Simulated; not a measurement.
# Charge state +1 of Ge_Li in LiF (Fm-3m), part 2 of 2

Aim: the structure, spin and electronic states of Ge_Li in LiF (Fm-3m) with charge +1. The model is a cell of 54 host atoms with 1 Li taken out and 1 Ge put in.

Plane-wave PAW DFT, PBEsol; relaxation and single points of a defect supercell at fixed charge in a uniform background.

So far: Starting point; Relaxation, PBEsol.

## 3. Levels and charges at this geometry

Level of this step: plane-wave PAW DFT, PBEsol; single point of a charged defect supercell on the structure relaxed with PBEsol; PAW set soft_1.

Defect states can disperse in a cell of this size, so the energy is taken again at a 2×2×2 shifted mesh, on the relaxed structure. This run also reports how far each state near the gap is spread.

The sampling is now a 2×2×2 shifted mesh.

qp1.point/input.yaml reads:

```yaml
crystal:
  checkpoint: "../qp1.relax.run"
  host: checkpoint
total_charge: 1
basis:
  ecutwfc: 420
  xc_grid: 2
hamiltonian:
  xc: pbesol
  pseudopotentials: { kind: paw, paw: { folder: soft_1 }, xc_functional: pbe }
kpoints:
  mp_grid: { grid: [2, 2, 2], shift: [0.5, 0.5, 0.5] }
scf:
  occupations: { method: fermi_dirac, width: 0.01 }
  max_iter: 60
output:
  forces: true
  eigenvalues: true
  charged_corrections:
    epsilon: 2.09
    static_epsilon: 9.46
    defect_position: [0.666667, 0.666667, 0.333333]
  eigenstates: { localisation: true }
  populations: true
  band_densities: [{ bands: [v1, v1] }, { bands: [c1, c1] }]
  write_density: true
  write_potential: true
  volumetric_format: npy
checkpoint:
  read: "../qp1.relax.run"
  write: "../qp1.point.run"
  compress: false
  write_wavefunctions: false
  write_every: 100000
```

Started as:

```sh
$ dft run input.yaml --threads 4 --pin off --max-ram 7536MiB --backend cpu --events-out ev --progress --plain --runs-dir out
```

Numbers of over 12 decimals in the logs are rounded to 6 here.

Output:

```text
[...]
crystal.checkpoint: the structure is that of <dir>, a `relax` run, at its step 4: its result, under pbesol at a charge of 1 e; 54 atoms read, 0 with a starting moment; crystal.structure_sha256 for this input is
[...]
Crystal: 54 atoms, lattice volume = 434.138 Å³
Basis set: ecut = 420 eV, 8441 PW (Γ), exchange–correlation on 120×120×120 points (8 copies of the dense FFT grid, shifted against one another)
Bands: 194, of which v1, the nominal top of the filled ones, is band 140 counted from 1 (139 counted from 0)
Symmetry: 1 space group operations
[...]
k-points: 4 of 8 (time reversal used)
[...]
Stability of the state it starts from, as read at its close in the unpolarized treatment: not read negative (Ritz values of 1 − χ₀K, real part plus size of imaginary part, from 1.1 to 1.4, by its mixing steps under no symmetry)
[...]
iter 1 solved again at ethr=8.34e-7 eV; its pass at ethr=3.10e-3 eV (dr2=2.34e-3 eV) is discarded
[...]
SCF iter   6: F=-31228.344517 eV  HF=-31228.344517 eV  |F-HF|=2.47e-8  |Δ(HF+E_count)|=   4.81e-8  Δρ=2.36e-6  dr2=3.09e-8  ethr=3.57e-11  ⟨swp⟩=16.5  Hψ=5470  notcnv=0
SCF 1 converged in 6 iterations: F = -31228.344517 eV  dr2 = 3.09e-8
[...]
SCF converged after 6 iterations
Free energy (F): -31228.344517 eV
[...]
Internal energy: -31228.344517 eV  (E = F + TS)
E sigma→0 (E₀):  -31228.344517 eV
Fermi energy:    6.679762 eV
[...]
--- Forces (eV/Å), atoms counted from 1 ---
  atom   1  Li    -0.00020587     0.00103012     0.00182145
  atom   2  F      0.00170960     0.00128852     0.00107305
  [... 18 atoms left out ...]
  atom  21  Li    -0.00055308     0.00156632     0.00002105
  [... 6 atoms left out ...]
  atom  28  F     -0.00071304     0.00010664    -0.01266554
  [... 3 atoms left out ...]
  atom  32  F     -0.00022159    -0.01299817    -0.00008830
  [... 1 atom left out ...]
  atom  34  F      0.01343958    -0.00045939    -0.00006720
  [... 2 atoms left out ...]
  atom  37  Li     0.00050852     0.00018069    -0.00157762
  [... 6 atoms left out ...]
  atom  44  F     -0.01025638    -0.00014135    -0.00016719
  [... 1 atom left out ...]
  atom  46  F     -0.00118208     0.01218715    -0.00067037
  [... 2 atoms left out ...]
  atom  49  Li     0.00176114     0.00000974    -0.00028380
  atom  50  F     -0.00046126    -0.00115384     0.01320875
  atom  51  Ge    -0.00146839     0.00107040    -0.00088244
  [... 3 atoms left out ...]
  max |Σ_I F_I| component: 3.05e-6 eV/Å
--- Charged-cell corrections in eV (Makov–Payne, q = +1.000 e, ε = 2.090 of the electrons, 9.460 with the ions) ---
[...]
E_corr1          = +1.314032  (monopole, q²α_M/2εL)
  F Makov-Payne    = n/a  (the rows are of the electrons' constant alone; dft place-levels tells what screens the charge)
[...]
--- Band table (eV) ---
[...]
[... further k-points left out ...]
--- Löwdin populations: 54 sites ---
  site symbol       q [e]
     0     Li      2.2175
     1      F      7.7181
  [... 18 atoms left out ...]
    20     Li      2.2199
  [... 6 atoms left out ...]
    27      F      7.6011
  [... 3 atoms left out ...]
    31      F      7.6010
  [... 1 atom left out ...]
    33      F      7.6008
  [... 2 atoms left out ...]
    36     Li      2.2199
  [... 6 atoms left out ...]
    43      F      7.6013
  [... 1 atom left out ...]
    45      F      7.6011
  [... 2 atoms left out ...]
    48     Li      2.2199
    49      F      7.6010
    50     Ge     13.1070
  [... 3 atoms left out ...]
  spilling = 0.005560 (of n_electrons = 280.000000)
--- Band densities, each state counted as filled ---
  window                                       electrons  max residual (eV)  cut levels
  bands: [v1, v1]                               2.000000             2.2e-9           0
  bands: [c1, c1]                               2.000000             1.9e-4           0
```

Run time: 22 s. Hardware: 4 threads of Arm Neoverse V2, shared host; peak memory 1.8 GiB; 80 s of CPU time.

Under PBEsol at a 2×2×2 shifted mesh the largest force component on this structure is 0.01 eV/Å.

From eigenstates.tsv, first k-point; energies on the run's zero. The participation number counts the atoms that a state is spread over, of 54; bands count from 0.

```csv
spin,band,energy (eV),occupation,participation,largest share on,share
both,134,1.319,2.00,20.7,F30,0.06
both,135,1.364,2.00,17.8,F42,0.09
both,136,1.364,2.00,17.8,F2,0.09
both,137,1.446,2.00,23.6,F26,0.06
both,138,1.446,2.00,23.6,F26,0.06
both,139,4.004,2.00,5.6,Ge51,0.35
both,140,9.273,0.00,5.7,Ge51,0.38
both,141,9.368,0.00,5.3,Ge51,0.40
both,142,9.369,0.00,5.3,Ge51,0.40
both,143,11.221,0.00,51.7,F6,0.03
both,144,12.099,0.00,43.7,F26,0.03
```

Under PBEsol at the first k-point of a 2×2×2 shifted mesh, the highest filled state is spread over 6 of 54 atoms, and the lowest empty one, 5.27 eV above it, is spread over 6 of 54 atoms.

Valence electrons by atom (Löwdin), nearest atoms first, with the excess over far atoms of the same element, which can also hold differences between inequivalent host sites (the log counts sites from 0):

```csv
atom,distance from the centre (Å),electrons,excess
Ge51,0.00,13.107,-
F32,2.14,7.601,-0.117
F50,2.14,7.601,-0.117
F34,2.14,7.601,-0.117
F44,2.14,7.601,-0.117
F28,2.14,7.601,-0.117
F46,2.15,7.601,-0.117
Li37,2.94,2.220,0.003
```

Smooth density of the highest filled band in the ac plane at fractional y = 0.667, through the centre, with atoms of Li and Ge within 0.45 Å of it.

Ten even steps from '0' (-6.38 × 1e-1 Å⁻³) to '9' (1.94 × 1e-1 Å⁻³), each cell a mean:
```
777777777777777777777777
777777777777777777777777
777777777777777777777777
777777777777777777777777
777777777777777777777777
777777777777777777777777
777777777777777777777777
777777777777777777777777
777777777777777777777777
777777777777777777777777
777777777777777777777777
777777777777777777777777
777777777777888887777777
777777777777899998777777
777777777777899789877777
777777777777789308987777
777777777777789837987777
777777777777778999987777
777777777777777889987777
777777777777777778877777
777777777777777777777777
777777777777777777777777
777777777777777777777777
777777777777777777777777
```
Columns run along a (8.5 Å), rows up along c (8.5 Å). Atoms in or near the plane, at fractional coordinates: Li at (0.01, 0.99), Li at (0.01, 0.33), Li at (0.00, 0.67), Li at (0.33, 0.00), Li at (0.32, 0.33), Li at (0.32, 0.68), Li at (0.67, 0.99), Ge at (0.67, 0.33), Li at (0.67, 0.68).

Smooth density of the lowest empty band in the ac plane at fractional y = 0.667, through the centre, with atoms of Li and Ge within 0.45 Å of it.

Ten steps, logarithmic in the rise over the least value, from '_' (0.00 Å⁻³) to '@' (0.12 Å⁻³), each cell a mean:
```
::::__________________________..::............__
....____________________________..______......__
________________________________________________
________________________________________________
________________________________________________
________________________________________________
____________..::............__..::______________
____________..::::..::::::::::..::..____________
______________....::------------::..____________
____________....::--==++++++++====::....________
____________....--==++**********++==--::..______
____________....--==++##%%%%%%%%##**==--::..____
______________..--==++##%%@@@@@@@@%%**==--::..__
______________..::==++##@@@@@@@@@@@@%%**==--..__
..____________..::==++##@@@@@@%%%%@@@@##**==::..
::::________..::::--++**%%@@@@@@@@%%@@@@##++==::
....__________....::==++##@@@@%%%%%%@@@@%%**==--
..________________..--==**##@@@@@@@@@@@@%%**++--
::..________________::--==**##@@@@@@@@@@%%**++--
::..________________....--==**##%%@@@@%%##**++--
::..__________________....--==++**########**++--
::..____________________....--==++++++++++++==--
....________________________..::--==========--::
::..__________________________..::::::------::..
```
Columns run along a (8.5 Å), rows up along c (8.5 Å). Atoms in or near the plane, at fractional coordinates: Li at (0.01, 0.99), Li at (0.01, 0.33), Li at (0.00, 0.67), Li at (0.33, 0.00), Li at (0.32, 0.33), Li at (0.32, 0.68), Li at (0.67, 0.99), Ge at (0.67, 0.33), Li at (0.67, 0.68).

Electrostatic potential energy in the ac plane at fractional y = 0.667, through the centre, with atoms of Li and Ge within 0.45 Å of it. With pseudopotentials it is smooth inside the atoms' cores, unlike the true potential.

Ten even steps from '0' (-29 eV) to '9' (8 eV), each cell a mean:
```
005999830279997201799983
436899985579999633799997
878999999899999987899999
999999999999999999999999
999999899999998999999999
899998557999986578999876
379997312799984126999852
038998400489996102799950
026999731379998412699973
557999986689999866799998
989999999999999999999999
999999999999988999999999
999999999999876689999999
799998778999853347999986
269997324899842333799862
017998300589853333489961
115899620389974333369985
546899974589997433368998
988999998899999754578999
999999999999999988889999
999999999999999999999999
899998768999998789999987
479998523799985358999863
037999500389984004899961
```
Columns run along a (8.5 Å; values clipped at the 3rd and 97th percentile), rows up along c (8.5 Å). Atoms in or near the plane, at fractional coordinates: Li at (0.01, 0.99), Li at (0.01, 0.33), Li at (0.00, 0.67), Li at (0.33, 0.00), Li at (0.32, 0.33), Li at (0.32, 0.68), Li at (0.67, 0.99), Ge at (0.67, 0.33), Li at (0.67, 0.68).

From the caveats of place-levels on the PBEsol run of this state at a 2×2×2 shifted mesh, each cut to its opening words:

- charge +1: its alignment with the host at atomic sites is doubtful: the cell is too small to show whether the defect's potential has decayed: take a larger one

## 4. What came out

```
charge                                                                 : +1
total moment                                                           : none, the run has no spin polarisation
energy gained in the first finished relaxation of this state as set up : 1.73 eV, from the randomly displaced start
largest displacement from the ideal sites                              : 0.14 Å
neighbours of Ge51                                                     : F 2.14, F 2.14, F 2.14, F 2.14, F 2.14, F 2.14 Å
correction by place-levels, image charge and alignment (PBEsol)        : 0.76 eV
move of Ge51 off its site                                              : 0.00 Å
highest filled state at the first k-point                              : spread over 6 of 54 atoms
lowest empty state at the first k-point                                : 5.27 eV above it, spread over 6 of 54 atoms
```

What this shows: At charge +1 the cell relaxes by 1.73 eV from its start (a figure that depends in part on that start) in its first finished relaxation; after the last one (PBEsol) atoms stand up to 0.14 Å from the ideal sites; at the first k-point the highest filled state is spread over 6 of 54 atoms and the lowest empty one lies 5.27 eV above it. place-levels (PBEsol) holds charge +1 at 0 μB, and puts (+2/+1) at 2.29 eV and (+1/0) at 6.74 eV above the valence top, with a gap of 9.06 eV. The energy fell by 1.733 eV from the randomly displaced start; against the sites as typed, F44 ends farthest off, by 0.14 Å, once the mean shift is taken out. Against a neutral run at the same places, place-levels reads the difference in charge as narrow (1.19 Å where it is widest against the cell, wide from 1.20 Å); the carrier so read can be that of either run. Keep in mind: the images are only 8.5 Å apart; PBEsol makes the gap too small and tends to spread out bound carriers.

[Logs are printed without paths, hosts, clocks, repeated set-up lines and the standing remarks that a program may print on its own settings, such as how far it seeks lower states.]

[Hosts, paths, dates, database ids (printed as entryN), source tags and the programs' standing remarks are cut or masked in the printed files.]

[A defect's name tells the site on which it was built; relaxed atoms can leave that site.]

[For some hosts the program warned that the k-mesh of the response run may be too coarse for force constants and the static dielectric constant; such warnings are not shown here.]
